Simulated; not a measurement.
# Lattice dynamics of MgSe (P6_3mc), part 2 of 2

Aim: the vibrations of MgSe (P6_3mc), their spectra, and whether the structure is stable.

DFT LDA, scalar-relativistic, plane waves, norm-conserving pseudopotentials.

So far. Step 3 (Tight relaxation): The largest force component left is 0.022 meV/Å and the pressure is 0.000 GPa, within the tolerances set. The cell now holds 25.34 Å³/atom. The relaxed cell has a = 4.175, c = 6.716 Å (conventional setting).

## Step 4: Zone-centre response

The zone centre is the only wavevector solved here; it holds the modes that light can see, as far as symmetry allows. The response to a homogeneous field gives the Born charges and the dielectric tensor, and its change with displacement the Raman tensors.

input.yaml

```yaml
crystal:
  lattice:
    - [4.1747118103, 0.0, 0.0]
    - [-2.0873559051, 3.6154064812, 0.0]
    - [0.0, 0.0, 6.7164525357]
  atoms:
    - { symbol: Mg, position: [0.6666666667, 0.3333333333, 0.497725247] }
    - { symbol: Mg, position: [0.3333333333, 0.6666666667, 0.997725247] }
    - { symbol: Se, position: [0.6666666667, 0.3333333333, 0.877274753] }
    - { symbol: Se, position: [0.3333333333, 0.6666666667, 0.377274753] }
kpoints:
  mp_grid: { grid: [6, 6, 4] }
hamiltonian:
  xc: lda
  pseudopotentials: { kind: nc }
scf:
  occupations: { method: fixed }
output:
  eigenvalues: true
phonons:
  method: dfpt
  dielectric: true
  rigid_motions: translations
  raman: true
```

The run is started by

```bash
dft run input.yaml --threads 4 --pin off --max-ram 7168MiB --backend cpu --events-out ev --progress --plain --runs-dir out
```

The program printed:

```text
[...]
Crystal: 4 atoms, lattice volume = 101.373 Å³
Basis set: ecut = 1170.089609 eV, 9211 PW (Γ), exchange–correlation on 96×96×160 points (8 copies of the dense FFT grid, shifted against one another)
Bands: 32, of which v1, the nominal top of the filled ones, is band 26 counted from 1 (25 counted from 0)
Symmetry: 12 space group operations
k-points: 47 of 144 (irreducible under 2 space group operations, time reversal used)
[...]
SCF iter   1: F=—  HF=-9827.277406 eV  |F-HF|=—  |Δ(HF+E_count)|=         —  Δρ=6.13e-2  dr2=2.29e0  ethr=3.10e-3  ⟨swp⟩=5.0  Hψ=5454  notcnv=0  defer=173
[...]
SCF iter  10: F=-9826.155432 eV  HF=-9826.155432 eV  |F-HF|=1.82e-12  |Δ(HF+E_count)|=  3.64e-12  Δρ=1.00e-7  dr2=7.38e-12  ethr=1.00e-12  ⟨swp⟩=7.0  Hψ=7168  notcnv=0
SCF 1 converged in 10 iterations: F = -9826.155432 eV  dr2 = 7.38e-12
DFPT response loops at Γ: preconditioner auto → Resta (q_TF=auto, 2.441 Å⁻¹)  ε∞=4.9 (no band partly filled); β = 1.00, the filter's whole step (`scf.mixing.beta` (0.50) is not read by the response loops at its default; to damp them type it under 1.00, their step now; it binds the ground state too); Broyden in place of MSR1
── the response to a field inside a basis, on 10×10×6 k-points: an SCF that follows is theirs, and a resumed run solves both again ──
Bands: 27, of which v1, the nominal top of the filled ones, is band 26 counted from 1 (25 counted from 0)
k-points: 90
[...]
Eigensolver: Dense (90 Hₖ)
SCF iter   1: F=—  HF=-9826.131513 eV  |F-HF|=—  |Δ(HF+E_count)|=         —  Δρ=1.77e-4  dr2=3.85e-6  ethr=1.00e-1
[...]
SCF iter   5: F=-9826.131514 eV  HF=-9826.131514 eV  |F-HF|=1.82e-12  |Δ(HF+E_count)|=  3.53e-10  Δρ=2.64e-7  dr2=7.41e-11  ethr=2.12e-12
SCF 1 converged in 5 iterations: F = -9826.131514 eV  dr2 = 7.41e-11
[...]
WARN: field response: ε∞ stands inside a basis, on 10×10×6 points; the force constants stand on the 6×6×4 k-mesh, whose period is 11.37 times the interband length at k = (0.0000, 0.0000, 0.0000), direct gap 2.530 eV, under 14: take them and everything formed from them as unconverged, and compare with a denser kpoints.mp_grid
SCF converged after 10 iterations
Free energy (F): -9826.155432 eV
[...]
Internal energy: -9826.155432 eV  (E = F + TS)
E sigma→0 (E₀):  -9826.155432 eV
Fermi energy:    4.594952 eV
[...]
--- Band table (eV; the first three rows and the last of 47) ---
  k-point 0: bands = [... 22 lower, 4.0359, 4.5043, 4.5043, 4.5950, 7.1250, 8.3854, 11.3117, 11.3117, ... 2 higher]
  k-point 1: bands = [... 22 lower, 4.0999, 4.0999, 4.4308, 4.4308, 7.9373, 8.5307, 11.3002, 11.3002, ... 2 higher]
  k-point 2: bands = [... 22 lower, 4.2605, 4.2605, 4.2605, 4.2605, 8.6760, 8.6760, 11.5083, 11.5083, ... 2 higher]
  k-point 46: bands = [... 22 lower, 2.7501, 3.1767, 3.4649, 3.9499, 8.9912, 9.8190, 10.2316, 10.9413, ... 2 higher]
--- Phonons (Γ-DFPT): 4 representative perturbations + reference, on 47 of 144 k-points (Σ response iterations 16) ---
  k mesh reduced under 2 symmetry operations, with k and −k counted as one. Each operation leaves every solved perturbation unchanged. A smaller set is not considered because the run solves the response to a homogeneous field
  ASR residual: 1.118e-4 → 0.000e0 eV/Å²; symmetrization residual: 3.545e-5 eV/Å²
  ASR residual per site (eV/Å²): 1.12e-4 1.12e-4 7.25e-5 7.25e-5
  Γ frequencies (cm⁻¹): 0.00 0.00 0.00 54.24 54.24 162.99 268.62 277.22 277.22 281.34 281.34 296.77
  ε∞ (high-frequency dielectric tensor):
        4.750460    -0.000000     0.000000
       -0.000000     4.750460    -0.000000
        0.000000    -0.000000     4.888306
  ε⁰ (static dielectric tensor: ions relaxed, cell fixed):
        7.032249    -0.000000     0.000000
       -0.000000     7.032249    -0.000000
        0.000000    -0.000000     7.624693
  ε⁰ − ε∞ (ionic part):
        2.281789    -0.000000     0.000000
       -0.000000     2.281789    -0.000000
        0.000000    -0.000000     2.736387
  softest optical mode at Γ: 54.24 cm⁻¹; the repairs (sum rule, projections) moved no ω² at Γ by more than (2.45 cm⁻¹)²
  Born effective charges Z* (e; rows j = field, columns β = displacement):
    site 0:
         1.85943   -0.00000    0.00000
        -0.00000    1.85943    0.00000
         0.00000    0.00000    1.94420
    site 1:
         1.85943   -0.00000    0.00000
        -0.00000    1.85943   -0.00000
        -0.00000   -0.00000    1.94420
    site 2:
        -1.85943    0.00000   -0.00000
        -0.00000   -1.85943   -0.00000
        -0.00000    0.00000   -1.94420
    site 3:
        -1.85943    0.00000   -0.00000
         0.00000   -1.85943   -0.00000
        -0.00000   -0.00000   -1.94420
  Z* charge neutrality: 2.184e-3 e pre-enforcement
  solved inside a basis spanned on kpoints, on 10×10×6 k-points transformed towards the longest dipole: ε∞ is read to err by 1.3e-2, Z* by 1.7e-2 e (field_mesh: kpoints solves on kpoints); Z* is corrected for what the basis lacks
  Raman tensors (in the event stream and the table raman_tensors.tsv): an entry may err by 6.0e-1 Å², one of the second-order susceptibility by 8.4e-1 pm/V (basis, points and sum rule); their sum over the sites missed zero by 1.579e-4 Å² ahead of its enforcement
  optical modes at Γ without the LO–TO term, one row a degenerate level:
      ω (cm⁻¹)  modes    IR ((D/Å)²/amu)  static Raman (Å⁴/amu)  depolarisation
         54.24      2             0.0000                 0.1680           0.750
        162.99      1             0.0000                 0.0000               —
        268.62      1             9.3845                16.3107           0.683
        277.22      2             0.0000                 5.3853           0.750
        281.34      2            17.1680                 5.4896           0.750
        296.77      1             0.0000                 0.0000               —
  optical modes at Γ + LO–TO along q̂ = [1.0000, 0.0000, 0.0000]:
      ω (cm⁻¹)  modes    IR ((D/Å)²/amu)  static Raman (Å⁴/amu)  depolarisation
         54.24      2             0.0000                 0.1680           0.750
        162.99      1             0.0000                 0.0000               —
        268.62      1             9.3845                16.3107           0.683
        277.22      2             0.0000                 5.3853           0.750
        281.34      1             8.5840                 2.7448           0.750
        296.77      1             0.0000                 0.0000               —
        342.30      1             8.5840                 6.1058           0.750
  optical modes at Γ + LO–TO along q̂ = [0.0000, 1.0000, 0.0000]:
      ω (cm⁻¹)  modes    IR ((D/Å)²/amu)  static Raman (Å⁴/amu)  depolarisation
         54.24      2             0.0000                 0.1680           0.750
        162.99      1             0.0000                 0.0000               —
        268.62      1             9.3845                16.3107           0.683
        277.22      2             0.0000                 5.3853           0.750
        281.34      1             8.5840                 2.7448           0.750
        296.77      1             0.0000                 0.0000               —
        342.30      1             8.5840                 6.1058           0.750
  optical modes at Γ + LO–TO along q̂ = [0.0000, 0.0000, 1.0000]:
      ω (cm⁻¹)  modes    IR ((D/Å)²/amu)  static Raman (Å⁴/amu)  depolarisation
         54.24      2             0.0000                 0.1680           0.750
        162.99      1             0.0000                 0.0000               —
        277.22      2             0.0000                 5.3853           0.750
        281.34      2            17.1680                 5.4896           0.750
        296.77      1             0.0000                 0.0000               —
        335.48      1             9.3845                24.1376           0.735
```

The job ended after 30 min (4 threads of Arm Neoverse N1, shared host; peak memory 2.9 GiB; 1.8 h of CPU time).

Numbers from this step:

```yaml
sum_rule_residual_before_enforcement: 1.12e-4 eV/Å²
miss_of_the_charge_sum_rule: 0.002184 e
estimated_error_of_the_dielectric_tensor: 0.01336
estimated_error_of_the_born_charges: 0.01726 e
point_group: 6mm
highest_optical_mode_at_the_zone_centre_no_lo_to_term: 296.8 cm⁻¹
lowest_optical_zone_centre_mode: 54.24 cm⁻¹
mean_high_frequency_dielectric_constant: 4.796
largest_born_charge_third_of_the_trace: 1.888 e
mean_static_dielectric_constant: 7.230
top_of_the_zone_centre_spectrum_with_the_field: 342.3 cm⁻¹
```

Without the LO-TO term. Patterns of degenerate modes are one choice out of their space. The modes at Γ (shares of kinetic energy by element, %):

```tsv
mode	frequency (cm⁻¹)	symmetry	Mg %	Se %
1	0.0	acoustic	24	76
2	0.0	acoustic	24	76
3	0.0	acoustic	24	76
4	54.2	E2	23	77
5	54.2	E2	23	77
6	163.0	B1	4	96
7	268.6	A1	76	24
8	277.2	E2	77	23
9	277.2	E2	77	23
10	281.3	E1	76	24
11	281.3	E1	76	24
12	296.8	B1	96	4
```

Displacements in mode 5 (54.2 cm⁻¹), the largest set to 1:
```
Mg1  0.05 -0.98  0.00
Mg2 -0.05  0.98  0.00
Se3 -0.05  1.00  0.00
Se4  0.05 -1.00  0.00
```

Displacements in mode 12 (296.8 cm⁻¹), the largest set to 1:
```
Mg1  0.00  0.00 -1.00
Mg2  0.00  0.00  1.00
Se3  0.00  0.00  0.11
Se4  0.00  0.00 -0.11
```

Optical modes at the zone centre, without and with the macroscopic field of the longitudinal modes; each column is sorted by frequency, so a row need not hold one and the same mode. Modes with and without the field, by row:

```tsv
rank among optical modes	no field (cm⁻¹)	q along (1, 0, 0) (cm⁻¹)	q along (0, 0, 1) (cm⁻¹)
1	54.2	54.2	54.2
2	54.2	54.2	54.2
3	163	163	163
4	268.6	268.6	277.2
5	277.2	277.2	277.2
6	277.2	277.2	281.3
7	281.3	281.3	281.3
8	281.3	296.8	296.8
9	296.8	342.3	335.5
```

Born charge (rows field, columns displacement) (e), principal values of the symmetric part by kind of site:

```tsv
atom	atoms with these values	low	middle	high	mean
Mg1	2	1.86	1.86	1.94	1.89
Se3	2	-1.94	-1.86	-1.86	-1.89
```

In full for Mg1:

```
1.86 0.00 0.00
0.00 1.86 0.00
0.00 0.00 1.94
```

High-frequency dielectric tensor:

```
4.75 0.00 0.00
0.00 4.75 0.00
0.00 0.00 4.89
```

Static dielectric tensor (ions relaxed, fixed cell):

```
7.03 0.00 0.00
0.00 7.03 0.00
0.00 0.00 7.62
```

Transverse modes. Lines of the infrared spectrum (strongest = 100):

```tsv
position (cm⁻¹)	label	relative intensity
54	E2	0.0
163	B1	0.0
269	A1	55
277	E2	0.0
281	E1	100
297	B1	0.0
```

Activity x (w_L - w)^4 (n + 1)/w, 532 nm, 300 K; modes without the macroscopic field alone. Lines of the Raman spectrum (strongest = 100):

```tsv
position (cm⁻¹)	label	relative intensity
54	E2	17
163	B1	0.0
269	A1	100
277	E2	31
281	E1	31
297	B1	0.0
```

Static second-order susceptibility (pm/V), twice the coefficient d of second-harmonic generation. Second order susceptibility, by row:

```tsv
field along	xx	yy	zz	yz	xz	xy
x	0	0	0	0	-4.8	0
y	0	0	0	-4.8	0	0
z	-4.8	-4.8	4.8	0	0	0
```

Before it was imposed, the acoustic sum rule was missed by 1.1e-4 eV/Å² and the charge sum rule by 0.0022 e. Small misses are needed for a sound result but don't prove that mesh and cutoff are converged. The lowest optical mode is real, 54.2 cm⁻¹.

The log warns of the k mesh: “the force constants stand on the 6×6×4 k-mesh, whose period is 11.37 times the interband length at k = (0.0000, 0.0000, 0.0000), direct gap 2.530 eV, under 14: take them and everything formed from them as unconverged”.

## Step 5: Another isotope, element Mg, natural mass 24.305 amu

An isotope changes the mass and not the force constants, so no new electronic calculation is needed; the shifts show which modes move this element.

The same force constants with the mass of Mg changed from 24.305 to 25.983 u (phonopy, no LO-TO term). Both lists are sorted by frequency; levels can cross, so a row need not hold one and the same mode. Modes under 3 cm⁻¹ are left out. Isotope shifts, by row:

```tsv
q	rank	natural mass (cm⁻¹)	changed mass (cm⁻¹)
0 0 0	4	54.24	53.82
0 0 0	5	54.24	53.82
0 0 0	6	163	162.8
0 0 0	7	268.6	261.9
0 0 0	8	277.2	270.2
0 0 0	9	277.2	270.2
0 0 0	10	281.3	274.3
0 0 0	11	281.3	274.3
0 0 0	12	296.8	287.4
```

A mode of this element alone would shift by -3.28 %. The highest zone-centre frequency without the field goes from 296.8 to 287.4 cm⁻¹ (-3.1 %). The product of the frequency ratios over all optical modes at Γ is 0.839; the product rule, (m/m′)^(3k/2) (M′/M)^(3/2) with k = 2 such atoms and M the mass of the cell, gives 0.839.

## Step 6: Isotope substitution, element Se, natural mass 78.971 amu

The same for Se, from 78.97 to 81.92 u.

A mode of this element alone would shift by -1.81 %. The highest zone-centre frequency without the field goes from 296.8 to 296.6 cm⁻¹ (-0.1 %). The product of the frequency ratios over all optical modes at Γ is 0.935; the product rule, (m/m′)^(3k/2) (M′/M)^(3/2) with k = 2 such atoms and M the mass of the cell, gives 0.935.

## Step 7: What came out

```yaml
space_group_after_relaxation_within_0p01_a: P6_3mc
volume_per_atom: 25.3 Å³
gap_on_the_k_mesh: 2.53 eV
highest_optical_mode_at_the_zone_centre_no_lo_to_term: 297 cm⁻¹
top_of_the_zone_centre_spectrum_with_the_field: 342 cm⁻¹
lowest_optical_zone_centre_mode: 54.2 cm⁻¹
mean_high_frequency_dielectric_constant: 4.80
mean_static_dielectric_constant: 7.23
largest_born_charge_third_of_the_trace: 1.89 e
imaginary_modes_at_gamma_the_only_wavevector_solved: none
```

What this shows: The structure is stable against zone-centre distortions, since no mode there is imaginary; other wavevectors were not solved, so zone-boundary instabilities are untested. Without the field, the optical modes at Γ span 54 to 297 cm⁻¹. No dispersion was computed. The highest mode in this list at Γ, 296.8 cm⁻¹, is mostly motion of Mg (96 % of the kinetic energy). With the macroscopic field of the longitudinal modes the top of the zone-centre spectrum lies at 342 cm⁻¹, against 297 cm⁻¹ without it. Lattice motion raises the mean dielectric constant from 4.796 to 7.230. The strongest infrared line is at 281 cm⁻¹. Averaged over orientations, the strongest Raman line at 532 nm and 300 K is at 269 cm⁻¹, among the modes without the field; their longitudinal partners can be Raman active too. With the field response the log warns that the k mesh is coarse for the force constants too, so the frequencies may not be converged. These are harmonic frequencies at zero temperature: anharmonic shifts, linewidths and thermal expansion are left out.

[Logs are printed without paths, hosts, clocks, repeated set-up lines and the standing remarks that a program may print on its own settings, such as how far it seeks lower states.]

[Hosts, paths, dates, database ids (printed as entryN), source tags and the programs' standing remarks are cut or masked in the printed files.]
